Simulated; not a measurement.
# AlN (P6_3mc): Sb_N-Si_Al, q = 0, part 2 of 2

One charge state (0) of a complex in AlN (P6_3mc), run in a cell of 72 host atoms with 1 N and 1 Al taken out and 1 Sb and 1 Si put in.

Plane-wave PAW DFT, r2SCAN; relaxation and single points of a defect supercell.

So far: Starting point; Geometry, r2SCAN.

## 3. Single point

Level of this step: plane-wave PAW DFT, r2SCAN; single point of a neutral defect supercell on the structure relaxed with r2SCAN; PAW set soft_1.

The relaxed structure is kept and the sampling changed to a 2×2×2 shifted mesh. This run also reports how far each state near the gap is spread, and the spin density at the nuclei.

The sampling is now a 2×2×2 shifted mesh.

Input file q0_M1.point/input.yaml:

```yaml
crystal:
  checkpoint: "../q0_M1.relax.run"
  host: checkpoint
basis:
  ecutwfc: 500
  xc_grid: 2
hamiltonian:
  xc: r2scan
  pseudopotentials: { kind: paw, paw: { folder: soft_1 } }
kpoints:
  mp_grid: { grid: [2, 2, 2], shift: [0.5, 0.5, 0.5] }
magnetization:
  spin_polarized: true
  initial_magnetization: 1
  spin_locking: { lock_magnetization: hard }
scf:
  occupations: { method: fermi_dirac, width: 0.01 }
  max_iter: 80
output:
  forces: true
  eigenvalues: true
  charged_corrections:
    epsilon: [4.49, 4.49, 4.72]
    static_epsilon: [8.15, 8.15, 9.65]
    defect_position: [0.666667, 0.5, 0.47]
  eigenstates: { localisation: true }
  populations: true
  efg: {}
checkpoint:
  read: "../q0_M1.relax.run"
  write: "../q0_M1.point.run"
  compress: false
  write_wavefunctions: false
  write_every: 100000
```

Run with:

```bash
dft run input.yaml --threads 4 --pin off --max-ram 7536MiB --backend cpu --events-out ev --progress --plain --runs-dir out
```

Numbers of over 12 decimals in the logs are rounded to 6 here.

What it wrote:

```text
[...]
crystal.checkpoint: the structure is that of <dir>, a `relax` run, at its step 9: its result, under r2scan at a charge of 0 e; 72 atoms read, 0 with a starting moment; crystal.structure_sha256 for this input is
Sb: output.efg is read without spin–orbit coupling, which moves field gradients at and beside such atoms by some per cent and up to a factor of two; PAW files take it under magnetization.noncollinear and magnetization.spin_orbit
[...]
Crystal: 72 atoms, lattice volume = 748.907 Å³
Basis set: ecut = 500 eV, 18913 PW (Γ), exchange–correlation on 144×144×150 points (8 copies of the dense FFT grid, shifted against one another)
Bands: 222, of which v1, the nominal top of the filled ones, is band 150 counted from 1 (149 counted from 0)
Symmetry: 1 space group operations
[...]
k-points: 4 of 8 (time reversal used)
[...]
Stability of the state it starts from, as read at its close in the collinear treatment: not read, because the mixer in use, unlike msr1, does not test its closes by its own steps (another_mixer); its run was given moments
Starting moments: Σ|m| = 1 μB on 72 of 72 sites; this step starts from the density that it was given
[...]
SCF iter   9: F=-39626.546205 eV  HF=-39626.546205 eV  |F-HF|=2.08e-9  |Δ(HF+E_count)|=   9.61e-9  Δρ=7.61e-7 (↑7.56e-7 ↓7.61e-7)  dr2=1.26e-8  dr2_τ=1.15e-10  dr2_m=2.11e-10  M=1.000 μB ∫|m|=1.109 μB  ethr=1.65e-11  ⟨swp⟩=3.0  Hψ=3880  notcnv=0
SCF 1 converged in 9 iterations: F = -39626.546205 eV  dr2 = 1.26e-8
[...]
this state was not tested for a lower state beside it, because the mixer in use, unlike msr1, does not test its closes by its own steps (another_mixer; see scf.mixing.algorithm and scf.lower_state_search)
SCF converged after 9 iterations
Magnetization: 1.0000 μB (150.0000 up, 149.0000 down)
Absolute magnetization: 1.1139 μB (∫|ρ↑−ρ↓|, with the PAW one-centre terms)
[...]
Per-site moments (μB) at R_I (Å): [(2.831795685710221e-5, 0.779121), (4.931638395886197e-5, 0.780652), (-3.803261859118907e-5, 0.765544), [... 69 left out ...]
Free energy (F): -39626.546205 eV
[...]
Internal energy: -39626.546205 eV  (E = F + TS)
E sigma→0 (E₀):  -39626.546205 eV
Fermi energy:    11.381714 (↑ 11.624426, ↓ 10.634977) eV
[...]
--- Forces (eV/Å), atoms counted from 1 ---
  atom   1  Al     0.02546083    -0.02382716    -0.03635467
  atom   2  Al    -0.04520128     0.01614343    -0.01845519
  [... 23 atoms left out ...]
  atom  26  Al    -0.02038089     0.04193694    -0.02851509
  [... 6 atoms left out ...]
  atom  33  Al     0.02861404    -0.01868145    -0.01130001
  atom  34  Al    -0.01732509     0.01501485    -0.03716624
  atom  35  Sb     0.04110077    -0.00329550     0.03179269
  [... 1 atom left out ...]
  atom  37  Al     0.01858481    -0.03388036    -0.01290008
  [... 20 atoms left out ...]
  atom  58  Si    -0.07291517    -0.02933685    -0.02624603
  atom  59  N      0.00868052     0.01519010     0.06115821
  atom  60  N     -0.04934883     0.01512610    -0.00440590
  [... 3 atoms left out ...]
  atom  64  N     -0.00355715     0.01344992    -0.03176431
  [... 2 atoms left out ...]
  atom  67  N      0.07641895    -0.01152421     0.02924652
  [... 5 atoms left out ...]
  max |Σ_I F_I| component: 2.27e-2 eV/Å
--- PAW observables at the nuclei: V_zz in 10²¹ V/m², potentials from the cell's mean, atoms counted from 1 ---
  [... 50 lines on atoms farther from the defect left out ...]
  atom  26  Al V_zz =    +1.351483   η = 0.6909   by run symmetry: allowed
            electrostatic potential = -1231.861100 V   contact ρ = 10109.322585 e/Å³   contact ρ_s (e/Å³): all electrons -0.005432, valence -0.005316
  [... 12 lines on atoms farther from the defect left out ...]
  atom  33  Al V_zz =    +2.849111   η = 0.0513   by run symmetry: allowed
[...]
atom  34  Al V_zz =    +1.295099   η = 0.6968   by run symmetry: allowed
[...]
atom  35  Sb V_zz =   +11.603936   η = 0.8393   by run symmetry: allowed
[...]
atom  37  Al V_zz =    +1.972050   η = 0.3700   by run symmetry: allowed
[...]
atom  58  Si V_zz =    -5.127094   η = 0.2257   by run symmetry: allowed
[...]
atom  59  N  V_zz =    -2.693392   η = 0.7012   by run symmetry: allowed
[...]
atom  60  N  V_zz =    -1.948499   η = 0.4793   by run symmetry: allowed
[...]
atom  64  N  V_zz =    +2.370582   η = 0.7656   by run symmetry: allowed
[...]
atom  67  N  V_zz =    -2.735935   η = 0.6895   by run symmetry: allowed
[...]
--- Band table (eV; the first three rows and the last of 8) ---
[...]
[... further k-points left out ...]
--- Löwdin populations: 72 sites ---
  site symbol       q [e]    m [muB]
     0     Al      1.8547     0.0010
     1     Al      1.8480     0.0004
  [... 23 atoms left out ...]
    25     Al      2.0772     0.0002
  [... 6 atoms left out ...]
    32     Al      2.0489     0.0007
    33     Al      2.0788     0.0002
    34     Sb     15.1522     0.0153
  [... 1 atom left out ...]
    36     Al      1.8761     0.0155
  [... 20 atoms left out ...]
    57     Si      3.0868     0.3366
    58      N      6.0155     0.0939
    59      N      6.0815    -0.0003
  [... 3 atoms left out ...]
    63      N      6.0014     0.0598
  [... 2 atoms left out ...]
    66      N      6.0158     0.0941
  [... 5 atoms left out ...]
  spilling = 0.008626 (of n_electrons = 299.000000)
```

It took 3.5 min on 4 threads of Arm Neoverse V1, shared host; peak memory 4.7 GiB; 14 min of CPU time.

Under r2SCAN at a 2×2×2 shifted mesh the largest force component on this structure is 0.10 eV/Å.

States next to the filling edge at the first k-point, on the run's own zero (eigenstates.tsv). The participation number counts the atoms that a state is spread over, of 72; bands count from 0.

| spin | band | energy (eV) | occupation | participation | largest share on | share |
| --- | --- | --- | --- | --- | --- | --- |
| down | 143 | 6.839 | 1.00 | 35.6 | N44 | 0.07 |
| down | 144 | 6.909 | 1.00 | 36.7 | N15 | 0.05 |
| down | 145 | 6.988 | 1.00 | 38.2 | N51 | 0.05 |
| down | 146 | 8.375 | 1.00 | 7.6 | Sb35 | 0.30 |
| down | 147 | 8.707 | 1.00 | 7.0 | Sb35 | 0.33 |
| down | 148 | 8.879 | 1.00 | 6.1 | Sb35 | 0.36 |
| down | 149 | 12.407 | 0.00 | 11.5 | Si58 | 0.24 |
| down | 150 | 13.008 | 0.00 | 41.7 | Al34 | 0.09 |
| down | 151 | 13.102 | 0.00 | 44.4 | Al26 | 0.07 |
| down | 152 | 13.281 | 0.00 | 49.8 | Al34 | 0.06 |
| down | 153 | 13.332 | 0.00 | 61.8 | Al26 | 0.03 |
| up | 144 | 6.901 | 1.00 | 36.4 | N12 | 0.05 |
| up | 145 | 6.976 | 1.00 | 38.0 | N51 | 0.05 |
| up | 146 | 8.316 | 1.00 | 7.8 | Sb35 | 0.29 |
| up | 147 | 8.697 | 1.00 | 7.0 | Sb35 | 0.33 |
| up | 148 | 8.868 | 1.00 | 6.1 | Sb35 | 0.36 |
| up | 149 | 10.482 | 1.00 | 8.1 | Si58 | 0.29 |
| up | 150 | 12.974 | 0.00 | 37.6 | Al34 | 0.09 |
| up | 151 | 13.067 | 0.00 | 50.4 | Al26 | 0.06 |
| up | 152 | 13.255 | 0.00 | 46.9 | Al34 | 0.07 |
| up | 153 | 13.302 | 0.00 | 61.0 | Al26 | 0.03 |
| up | 154 | 13.486 | 0.00 | 66.0 | Al57 | 0.02 |

Under r2SCAN at the first k-point of a 2×2×2 shifted mesh, the highest filled state is spin up, spread over 8 of 72 atoms, and the lowest empty one, 1.92 eV above it, is spin down, spread over 11 of 72 atoms.

Valence electrons by atom (Löwdin), nearest atoms first, with the excess over far atoms of the same element, which can also hold differences between inequivalent host sites (the log counts sites from 0):

| atom | distance from the centre (Å) | electrons | excess |
| --- | --- | --- | --- |
| Sb35 | 0.86 | 15.152 | - |
| Si58 | 1.50 | 3.087 | - |
| N59 | 2.43 | 6.015 | -0.056 |
| N67 | 2.43 | 6.016 | -0.056 |
| N64 | 2.47 | 6.001 | -0.070 |
| Al34 | 2.76 | 2.079 | 0.218 |
| Al26 | 2.76 | 2.077 | 0.216 |
| Al37 | 2.87 | 1.876 | 0.015 |

The largest moments in the atoms' spheres: Si58 0.08, N67 0.07, N59 0.07, N64 0.05, N19 0.03, N16 0.02 μB.

Isotropic hyperfine couplings from the contact spin densities (Fermi contact term with core polarisation, no dipolar part), the largest:

| atom | isotope | distance from the centre (Å) | contact spin density (e/Å³) | A (MHz) |
| --- | --- | --- | --- | --- |
| Si58 | 29Si | 1.50 | 3.21 | -422.9 |
| N59 | 14N | 2.43 | 0.937 | 44.9 |
| N67 | 14N | 2.43 | 0.935 | 44.7 |
| Al37 | 27Al | 2.87 | 0.254 | 43.8 |
| N64 | 14N | 2.47 | 0.770 | 36.9 |
| Al5 | 27Al | 4.86 | 0.116 | 20.0 |
| Al13 | 27Al | 4.86 | 0.115 | 19.9 |
| Al66 | 27Al | 3.25 | 0.0986 | 17.0 |
| Al50 | 27Al | 3.24 | 0.0986 | 17.0 |
| N19 | 14N | 4.54 | 0.338 | 16.2 |

From the caveats of place-levels on the r2SCAN run of this state at a 2×2×2 shifted mesh, each cut to its opening words:

- charge 0 (1 μB): its displacements don't fall off away from the defect: farther atoms stand 0.026 Å off the host's places
- charge 0 (1 μB): flagged: stability check not made

## 4. What came out

| Quantity | Value |
| --- | --- |
| charge | 0 |
| total moment | 1.00 μB, locked in the input |
| energy gained in the first finished relaxation of this state as set up | 17.04 eV, from the randomly displaced start |
| largest displacement from the ideal sites | 0.56 Å |
| atoms nearest to the centre | Sb 0.86, Si 1.50, N 2.43, N 2.43, N 2.47, Al 2.76, Al 2.76 Å |
| highest filled state at the first k-point | spin up, spread over 8 of 72 atoms |
| lowest empty state at the first k-point | 1.92 eV above it, spin down, spread over 11 of 72 atoms |
| largest contact hyperfine coupling | -423 MHz (29Si, Si58) |

**Reading.** At charge 0 the cell relaxes by 17.04 eV from its start (a figure that depends in part on that start) in its first finished relaxation; after the last one (r2SCAN) atoms stand up to 0.56 Å from the ideal sites; at the first k-point the highest filled state is spread over 8 of 72 atoms and the lowest empty one lies 1.92 eV above it. place-levels (r2SCAN) holds charge 0 at 1 μB, and puts (+1/0) at 3.84 eV and (0/−1) at 4.22 eV above the valence top, with a gap of 4.88 eV. The energy fell by 17.037 eV from the randomly displaced start; against the sites as typed, Al33 ends farthest off, by 0.56 Å, once the mean shift is taken out. What this leaves open: r2SCAN makes the gap too small and tends to spread out bound carriers; spin–orbit coupling, which can matter with heavy atoms, is left out.

[Logs are printed without paths, hosts, clocks, repeated set-up lines and the standing remarks that a program may print on its own settings, such as how far it seeks lower states.]

[Hosts, paths, dates, database ids (printed as entryN), source tags and the programs' standing remarks are cut or masked in the printed files.]

[A defect's name tells the site on which it was built; relaxed atoms can leave that site.]

[For some hosts the program warned that the k-mesh of the response run may be too coarse for force constants and the static dielectric constant; such warnings are not shown here.]
